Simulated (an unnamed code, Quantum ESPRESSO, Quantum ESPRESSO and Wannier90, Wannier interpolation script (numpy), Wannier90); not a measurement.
# TiRh: intrinsic spin Hall effect

How well does TiRh turn a charge current into a spin current?

Program: Quantum ESPRESSO and Wannier90. Level of theory: PBE, plane waves, spinors with spin–orbit coupling; Wannier interpolation. Results are calculated unless marked as measured.

## Step 1: The starting structure

It takes space group P4/mmm (No. 123, tetragonal). The conventional cell has a = 2.988 Å, b = 2.988 Å, c = 3.350 Å, α = 90.00°, β = 90.00°, γ = 90.00°. Nearest to Ti lie 8 Rh at 2.70 Å and 4 Ti at 2.99 Å. Nearest to Rh lie 8 Ti at 2.70 Å and 4 Rh at 2.99 Å. Farther neighbours are not listed.

The cell is taken from the Crystallography Open Database. 

## Step 2: SCF on spinors

A spin Hall current needs spin–orbit coupling here, so the states are spinors from the start. The run fixes the density and the energy scale for the windows of the Wannier step.

scf.in

```
&control
  calculation = 'scf', prefix = 'w', outdir = './tmp', pseudo_dir = './pseudo'
/
&system
  ibrav = 0, nat = 2, ntyp = 2
  ecutwfc = 75
  occupations = 'smearing', smearing = 'fd', degauss = 0.003675
  nbnd = 55
  noncolin = .true., lspinorb = .true.
/
&electrons
  conv_thr = 1e-09, mixing_beta = 0.4, mixing_mode = 'plain', electron_maxstep = 100
/
CELL_PARAMETERS angstrom
 2.98800000 0.00000000 0.00000000
 0.00000000 2.98800000 0.00000000
 0.00000000 0.00000000 3.35000000
ATOMIC_SPECIES
 Ti 1.0 Ti.upf
 Rh 1.0 Rh.upf
ATOMIC_POSITIONS crystal
 Ti 0.50000000 0.50000000 0.50000000
 Rh 0.00000000 0.00000000 0.00000000
K_POINTS automatic
 7 7 6 0 0 0
```

The run is started by

```
$ OMP_NUM_THREADS=1 mpirun -n 2 pw.x -nk 2 -in scf.in > scf.out
```

Log:

```text
[excerpt: banner, timings and solver notes left out]
Program PWSCF v.7.5 starts
     bravais-lattice index     =            0
     lattice parameter (alat)  =       5.6465  a.u.
     unit-cell volume          =     201.8378 (a.u.)^3
     number of atoms/cell      =            2
     number of atomic types    =            2
     number of electrons       =        29.00
     number of Kohn-Sham states=           55
     kinetic-energy cutoff     =      75.0000  Ry
     charge density cutoff     =     300.0000  Ry
     scf convergence threshold =      1.0E-09
     mixing beta               =       0.4000
     number of iterations used =            8  plain     mixing
     Exchange-correlation= PBE
                           (   1   4   3   4   0   0   0)
     Non magnetic calculation with spin-orbit
     celldm(1)=   5.646502  celldm(2)=   0.000000  celldm(3)=   0.000000
     celldm(4)=   0.000000  celldm(5)=   0.000000  celldm(6)=   0.000000
     crystal axes: (cart. coord. in units of alat)
               a(1) = (   1.000000   0.000000   0.000000 )
               a(2) = (   0.000000   1.000000   0.000000 )
               a(3) = (   0.000000   0.000000   1.121151 )
     reciprocal axes: (cart. coord. in units 2 pi/alat)
               b(1) = (  1.000000  0.000000  0.000000 )
               b(2) = (  0.000000  1.000000  0.000000 )
               b(3) = (  0.000000  0.000000  0.891940 )
     PseudoPot. # 1 for Ti read from file:
     ./pseudo/Ti.upf
     Pseudo is Norm-conserving + core correction, Zval = 12.0
     Generated using ONCVPSP code by D. R. Hamann
     PseudoPot. # 2 for Rh read from file:
     ./pseudo/Rh.upf
     Pseudo is Norm-conserving + core correction, Zval = 17.0
     Generated using ONCVPSP code by D. R. Hamann
     atomic species   valence    mass     pseudopotential
     Ti               12.00     1.00000     Ti( 1.00)
     Rh               17.00     1.00000     Rh( 1.00)
     16 Sym. Ops., with inversion, found
   Cartesian axes
     site n.     atom                  positions (alat units)
         1        Ti     tau(   1) = (   0.5000000   0.5000000   0.5605756  )
         2        Rh     tau(   2) = (   0.0000000   0.0000000   0.0000000  )
     number of k points=    40  Fermi-Dirac smearing, width (Ry)=  0.0037
                       cart. coord. in units 2pi/alat
        k(    1) = (   0.0000000   0.0000000   0.0000000), wk =   0.0034014
        k(    2) = (   0.0000000   0.0000000   0.1486567), wk =   0.0068027
[... cut ...]
   -26.8989 -26.8989 -15.5333 -15.5333 -14.9264 -14.9264 -14.8229 -14.8229
    13.6350  13.6350  14.1916  14.1916  14.5995  14.5995  14.7069  14.7069
    17.4723  17.4723  18.2054  18.2054  19.1989  19.1989  19.3274  19.3274
    20.5336  20.5336  21.2726  21.2726  22.5283  22.5283  23.4563  23.4563
    27.8479  27.8479  29.3189  29.3189  30.3830  30.3830  31.6409  31.6409
    32.8404  32.8404  33.8635  33.8635  40.1082  40.1084  40.4255
          k = 0.4286 0.4286 0.2973 (  2210 PWs)   bands (ev):
   -60.1867 -60.1867 -38.7416 -38.7416 -30.8271 -30.8271 -26.9587 -26.9587
   -26.9118 -26.9118 -15.5485 -15.5485 -14.9300 -14.9300 -14.8591 -14.8591
    14.1359  14.1359  14.6465  14.6465  14.7606  14.7606  15.4883  15.4883
    17.0239  17.0239  17.2568  17.2568  18.5416  18.5416  18.6743  18.6743
    20.7181  20.7181  21.2644  21.2644  24.4681  24.4681  25.6850  25.6850
    27.6824  27.6824  28.0194  28.0194  29.5223  29.5223  30.1694  30.1694
    30.3844  30.3844  32.3478  32.3478  41.6527  41.6527  42.2677
          k = 0.4286 0.4286-0.4460 (  2238 PWs)   bands (ev):
   -60.1865 -60.1865 -38.7398 -38.7398 -30.8290 -30.8290 -26.9570 -26.9570
   -26.9185 -26.9185 -15.5564 -15.5564 -14.9318 -14.9318 -14.8768 -14.8768
    14.4404  14.4404  14.6668  14.6668  14.8257  14.8257  16.6596  16.6596
    16.7873  16.7873  16.8974  16.8974  17.6102  17.6102  18.5225  18.5225
    20.8170  20.8170  21.2715  21.2715  26.0298  26.0298  26.3166  26.3166
    27.7754  27.7754  27.9406  27.9406  28.1557  28.1557  29.1686  29.1686
    30.2829  30.2829  30.7567  30.7567  44.5694  44.5694  45.0626
     the Fermi energy is    18.6672 ev
!    total energy              =    -353.36926284 Ry
     estimated scf accuracy    <          1.9E-11 Ry
     smearing contrib. (-TS)   =      -0.00183762 Ry
     internal energy E=F+TS    =    -353.36742522 Ry
     The total energy is F=E-TS. E is the sum of the following terms:
     one-electron contribution =     -97.89486991 Ry
     hartree contribution      =      64.99992242 Ry
     xc contribution           =     -55.33797228 Ry
     ewald contribution        =    -265.13450545 Ry
     convergence has been achieved in  11 iterations
     XML data file, charge density, pseudopotentials, collected wavefunctions
     Called by init_run:
     Called by electrons:
     Called by c_bands:
     Called by *egterg:
     Called by h_psi:
                                        0.00s GPU  (     739 calls)
     General routines
     Parallel routines
=------------------------------------------------------------------------------=
   JOB DONE.
=------------------------------------------------------------------------------=
=------------------------------------------------------------------------------=
   JOB DONE.
=------------------------------------------------------------------------------=
```

The job ended after 69 s (2 MPI ranks of Arm Neoverse V1, shared host; 2.3 min of CPU time).

Read from the output:

| Item | Value |
| --- | --- |
| Fermi energy | 18.67 eV |

The run, held to time reversal, converged; its Fermi energy lies at 18.67 eV on this program's zero.

## Step 3: Reference path

A path that lies mostly off the mesh serves as the test of the interpolation.

bands.in

```
&control
  calculation = 'bands', prefix = 'w', outdir = './tmp', pseudo_dir = './pseudo', verbosity = 'low'
/
&system
  ibrav = 0, nat = 2, ntyp = 2
  ecutwfc = 75
  occupations = 'smearing', smearing = 'fd', degauss = 0.003675
  nbnd = 55
  noncolin = .true., lspinorb = .true.
/
&electrons
  conv_thr = 1e-09, mixing_beta = 0.4, mixing_mode = 'plain', electron_maxstep = 100, diago_full_acc = .true.
/
CELL_PARAMETERS angstrom
 2.98800000 0.00000000 0.00000000
 0.00000000 2.98800000 0.00000000
 0.00000000 0.00000000 3.35000000
ATOMIC_SPECIES
 Ti 1.0 Ti.upf
 Rh 1.0 Rh.upf
ATOMIC_POSITIONS crystal
 Ti 0.50000000 0.50000000 0.50000000
 Rh 0.00000000 0.00000000 0.00000000
K_POINTS crystal_b
6
 0.00000000 0.00000000 0.00000000 10
 0.00000000 0.50000000 0.00000000 10
 0.50000000 0.50000000 0.00000000 10
 0.00000000 0.00000000 0.00000000 10
 0.00000000 0.00000000 0.50000000 10
 0.00000000 0.50000000 0.50000000 10
```

The run is started by

```
$ OMP_NUM_THREADS=1 mpirun -n 2 pw.x -nk 2 -in bands.in > bands.out
```

Log:

```text
[excerpt: banner, timings and solver notes left out]
[banner, memory and clock lines left out]
     bravais-lattice index     =            0
     lattice parameter (alat)  =       5.6465  a.u.
     unit-cell volume          =     201.8378 (a.u.)^3
     number of atoms/cell      =            2
     number of atomic types    =            2
     number of electrons       =        29.00
     number of Kohn-Sham states=           55
     kinetic-energy cutoff     =      75.0000  Ry
     charge density cutoff     =     300.0000  Ry
     Exchange-correlation= PBE
[...]
-60.1946 -60.1946 -38.7664 -38.7664 -30.8054 -30.8054 -26.9551 -26.9551
   -26.8580 -26.8580 -15.4960 -15.4960 -14.9084 -14.9084 -14.7238 -14.7238
    13.4302  13.4302  13.6054  13.6054  15.3462  15.3462  15.5082  15.5082
    17.3075  17.3075  18.7391  18.7391  19.0896  19.0896  19.2810  19.2810
    19.4144  19.4144  21.1035  21.1035  21.2697  21.2697  21.4404  21.4404
    26.7170  26.7170  27.7312  27.7312  32.8799  32.8799  32.9235  32.9235
    36.8231  36.8231  37.3698  37.3698  41.6004  41.6004  42.0198
     XML data file, pseudopotentials, collected wavefunctions
                                        0.00s GPU  (     993 calls)
                                        0.00s GPU  (     993 calls)
```

Run time: 63 s. Hardware: 2 MPI ranks.

## Step 4: Non-self-consistent run

This interface needs every point of a uniform mesh, without symmetry, and many empty states for the outer window.

nscf.in

```
&control
  calculation = 'nscf', prefix = 'w', outdir = './tmp', pseudo_dir = './pseudo', verbosity = 'low'
/
&system
  ibrav = 0, nat = 2, ntyp = 2
  ecutwfc = 75
  occupations = 'smearing', smearing = 'fd', degauss = 0.003675
  nbnd = 90
  noncolin = .true., lspinorb = .true.
  nosym = .true., noinv = .true.
/
&electrons
  conv_thr = 1e-09, mixing_beta = 0.4, mixing_mode = 'plain', electron_maxstep = 100, diago_full_acc = .true.
/
CELL_PARAMETERS angstrom
 2.98800000 0.00000000 0.00000000
 0.00000000 2.98800000 0.00000000
 0.00000000 0.00000000 3.35000000
ATOMIC_SPECIES
 Ti 1.0 Ti.upf
 Rh 1.0 Rh.upf
ATOMIC_POSITIONS crystal
 Ti 0.50000000 0.50000000 0.50000000
 Rh 0.00000000 0.00000000 0.00000000
K_POINTS crystal
100
 0.0000000000 0.0000000000 0.0000000000 0.01000000
 0.0000000000 0.0000000000 0.2500000000 0.01000000
 0.0000000000 0.0000000000 0.5000000000 0.01000000
 ... (the rest of the uniform mesh)
```

The run is started by

```
$ OMP_NUM_THREADS=1 mpirun -n 2 pw.x -nk 2 -in nscf.in > nscf.out
```

Log:

```text
[excerpt: banner, timings and solver notes left out]
[banner, memory and clock lines left out]
     bravais-lattice index     =            0
     lattice parameter (alat)  =       5.6465  a.u.
     unit-cell volume          =     201.8378 (a.u.)^3
     number of atoms/cell      =            2
     number of atomic types    =            2
     number of electrons       =        29.00
     number of Kohn-Sham states=           90
     kinetic-energy cutoff     =      75.0000  Ry
     charge density cutoff     =     300.0000  Ry
[...]
Dense  grid:    17723 G-vectors     FFT dimensions: (  32,  32,  36)
     The potential is recalculated from file :
     ./tmp/w.save/charge-density
     Starting wfcs are   40 randomized atomic wfcs +   50 random wfcs
     Band Structure Calculation
     End of band structure calculation
     Number of k-points >= 100: set verbosity='high' to print the bands.
     the Fermi energy is    18.6786 ev
     (compare with:    18.6672 eV, computed in scf)
     XML data file, pseudopotentials, collected wavefunctions
                                        0.00s GPU  (    1823 calls)
                                        0.00s GPU  (    1823 calls)
```

Run time: 4.6 min. Hardware: 2 MPI ranks.

## Step 5: Overlaps, projections and spin matrices

Overlaps between neighbouring points give spreads and the position operator; the spin matrices serve the spin current.

pw2wan.in

```
&inputpp
  outdir = './tmp', prefix = 'w', seedname = 'w'
  write_mmn = .true., write_amn = .true., write_spn = .true., spn_formatted = .true.
/
```

The run is started by

```
$ OMP_NUM_THREADS=1 mpirun -n 2 pw2wannier90.x -in pw2wan.in > pw2wannier90.out
```

Log:

```text
[excerpt: banner, timings and solver notes left out]
[banner, memory and clock lines left out]
     Reading nscf_save data
     ./tmp/w.save/
     IMPORTANT: XC functional enforced from input :
     Exchange-correlation= PBE
                           (   1   4   3   4   0   0   0)
     Any further DFT definition will be discarded
     Please, verify this is what you really want
     Reading collected, re-writing distributed wavefunctions
      Spin CASE ( non-collinear )
  Wannier mode is: standalone
  -----------------
  *** Reading nnkp
  -----------------
[...]
0.500000    0.500000    0.560576  1  1  1    1.000000
[... cut ...]
  *** Compute  A projections
  Number of local k points =      100
  AMN calculated
  ---------------
  *** Compute  M
  ---------------
  Number of local k points =      100
  MMN calculated
  ------------------
  *** Compute  Spin
  ------------------
  Number of local k points =      100
  SPIN calculated
  *** Orbital terms are not computed
  *** SHC terms are not computed
  ----------------
  *** Write bands
  ----------------
  *** Plot info is not printed
  *** Parity info is not printed
  ------------
  *** Stop pp
  ------------
     Internal routines:
     Internal routines:
```

Run time: 58 s. Hardware: 2 MPI ranks; 1.9 min of CPU time.

## Step 6: Wannier90

The subspace is chosen for smoothness across the zone with the frozen states kept; with no localisation steps the functions are the projections of the trial orbitals on that subspace.

w.win

```
num_wann = 36
num_bands = 74
exclude_bands = 1-16
dis_win_max = 62.54
dis_froz_max = 21.67
dis_num_iter = 100
dis_conv_tol = 1e-7
dis_mix_ratio = 0.8
num_iter = 0
conv_tol = 1e-6
conv_window = 4
num_print_cycles = 50
guiding_centres = true
spinors = true
spn_formatted = true
write_u_matrices = true
begin projections
f=0.500000,0.500000,0.500000:s;p;d
f=0.000000,0.000000,0.000000:s;p;d
end projections
begin unit_cell_cart
ang
 2.98800000 0.00000000 0.00000000
 0.00000000 2.98800000 0.00000000
 0.00000000 0.00000000 3.35000000
end unit_cell_cart
begin atoms_frac
Ti 0.50000000 0.50000000 0.50000000
Rh 0.00000000 0.00000000 0.00000000
end atoms_frac
mp_grid = 5 5 4
begin kpoints
 0.0000000000 0.0000000000 0.0000000000
 0.0000000000 0.0000000000 0.2500000000
 0.0000000000 0.0000000000 0.5000000000
 ... (the rest of the uniform mesh)
end kpoints
```

The run is started by

```
$ OMP_NUM_THREADS=1 mpirun -n 2 wannier90.x w > wannier90.out
```

Log:

```text
[excerpt: banners, tables of k-points and intermediate centres left out]
                                    SYSTEM
                                    ------
                              Lattice Vectors (Ang)
                    a_1     2.988000   0.000000   0.000000
                    a_2     0.000000   2.988000   0.000000
                    a_3     0.000000   0.000000   3.350000
                   Unit Cell Volume:      29.90928  (Ang^3)
                        Reciprocal-Space Vectors (Ang^-1)
                    b_1     2.102806   0.000000   0.000000
                    b_2     0.000000   2.102806   0.000000
                    b_3     0.000000   0.000000   1.875578
 *----------------------------------------------------------------------------*
 |   Site       Fractional Coordinate          Cartesian Coordinate (Ang)     |
 +----------------------------------------------------------------------------+
 | ti   1   0.50000   0.50000   0.50000   |    1.49400   1.49400   1.67500    |
 | rh   1   0.00000   0.00000   0.00000   |    0.00000   0.00000   0.00000    |
 *----------------------------------------------------------------------------*
                                ------------
                                K-POINT GRID
                                ------------
             Grid size =  5 x  5 x  4      Total points =  100
 *---------------------------------- MAIN ------------------------------------*
 |  Number of Wannier Functions               :                36             |
 |  Number of Objective Wannier Functions     :                36             |
 |  Number of input Bloch states              :                74             |
[... cut ...]
  WF centre and spread    4  (  1.494000,  1.494000,  1.675000 )     2.05477454
  WF centre and spread    5  (  1.494000,  1.494000,  1.675000 )     1.94382676
  WF centre and spread    6  (  1.494000,  1.494000,  1.675000 )     1.94382676
  WF centre and spread    7  (  1.494000,  1.494000,  1.675000 )     1.94382676
  WF centre and spread    8  (  1.494000,  1.494000,  1.675000 )     1.94382676
  WF centre and spread    9  (  1.494000,  1.494000,  1.675000 )     0.82335106
  WF centre and spread   10  (  1.494000,  1.494000,  1.675000 )     0.82335106
  WF centre and spread   11  (  1.494000,  1.494000,  1.675000 )     0.73114171
  WF centre and spread   12  (  1.494000,  1.494000,  1.675000 )     0.73114171
  WF centre and spread   13  (  1.494000,  1.494000,  1.675000 )     0.73114171
  WF centre and spread   14  (  1.494000,  1.494000,  1.675000 )     0.73114171
  WF centre and spread   15  (  1.494000,  1.494000,  1.675000 )     0.79511744
  WF centre and spread   16  (  1.494000,  1.494000,  1.675000 )     0.79511744
  WF centre and spread   17  (  1.494000,  1.494000,  1.675000 )     0.73589782
  WF centre and spread   18  (  1.494000,  1.494000,  1.675000 )     0.73589782
  WF centre and spread   19  (  0.000000,  0.000000,  0.000000 )     1.92237805
  WF centre and spread   20  (  0.000000,  0.000000, -0.000000 )     1.92237805
  WF centre and spread   21  (  0.000000, -0.000000, -0.000000 )     1.96996804
  WF centre and spread   22  ( -0.000000, -0.000000,  0.000000 )     1.96996804
  WF centre and spread   23  (  0.000000, -0.000000,  0.000000 )     1.91668146
  WF centre and spread   24  ( -0.000000, -0.000000, -0.000000 )     1.91668146
  WF centre and spread   25  (  0.000000,  0.000000,  0.000000 )     1.91668146
  WF centre and spread   26  ( -0.000000, -0.000000, -0.000000 )     1.91668146
  WF centre and spread   27  ( -0.000000,  0.000000,  0.000000 )     0.79045745
  WF centre and spread   28  (  0.000000, -0.000000,  0.000000 )     0.79045745
  WF centre and spread   29  (  0.000000, -0.000000, -0.000000 )     0.75237653
  WF centre and spread   30  (  0.000000, -0.000000, -0.000000 )     0.75237653
  WF centre and spread   31  (  0.000000, -0.000000,  0.000000 )     0.75237653
  WF centre and spread   32  ( -0.000000, -0.000000, -0.000000 )     0.75237653
  WF centre and spread   33  ( -0.000000,  0.000000,  0.000000 )     0.77528432
  WF centre and spread   34  ( -0.000000,  0.000000,  0.000000 )     0.77528432
  WF centre and spread   35  (  0.000000, -0.000000, -0.000000 )     0.75490839
  WF centre and spread   36  (  0.000000, -0.000000, -0.000000 )     0.75490839
  Sum of centres and spreads ( 26.892000, 26.892000, 30.150000 )    46.64143789
         Spreads (Ang^2)       Omega I      =    27.078614401
        ================       Omega D      =     0.000037743
                               Omega OD     =    19.562785746
    Final Spread (Ang^2)       Omega Total  =    46.641437890
 Writing checkpoint file w.chk... done
 *---------------------------------------------------------------------------*
 |                               PLOTTING                                    |
 *---------------------------------------------------------------------------*
 *===========================================================================*
 *===========================================================================*
 All done: wannier90 exiting
```

Read from the output:

```yaml
gauge_invariant_spread: 27.08 Å²
diagonal_spread: 3.77e-5 Å²
off_diagonal_spread: 19.56 Å²
total_spread: 46.64 Å²
```

(Part 1 of 2 ends here.)

[Logs and program files are shortened in this print: banners, set-up blocks, solver, clock and traceback lines can be left out without a mark of their own.]

[Logs are printed without paths, hosts, clocks, repeated set-up lines and the standing remarks that a program may print on its own settings, such as how far it seeks lower states.]

[Hosts, paths, dates, database ids (printed as entryN), source tags and the programs' standing remarks are cut or masked in the printed files.]

[Where a cell is said to come from a database of computed structures, the database is the Materials Project.]

[Lattice constants of own cells that a recipe calls measured were typed without a cited source.]
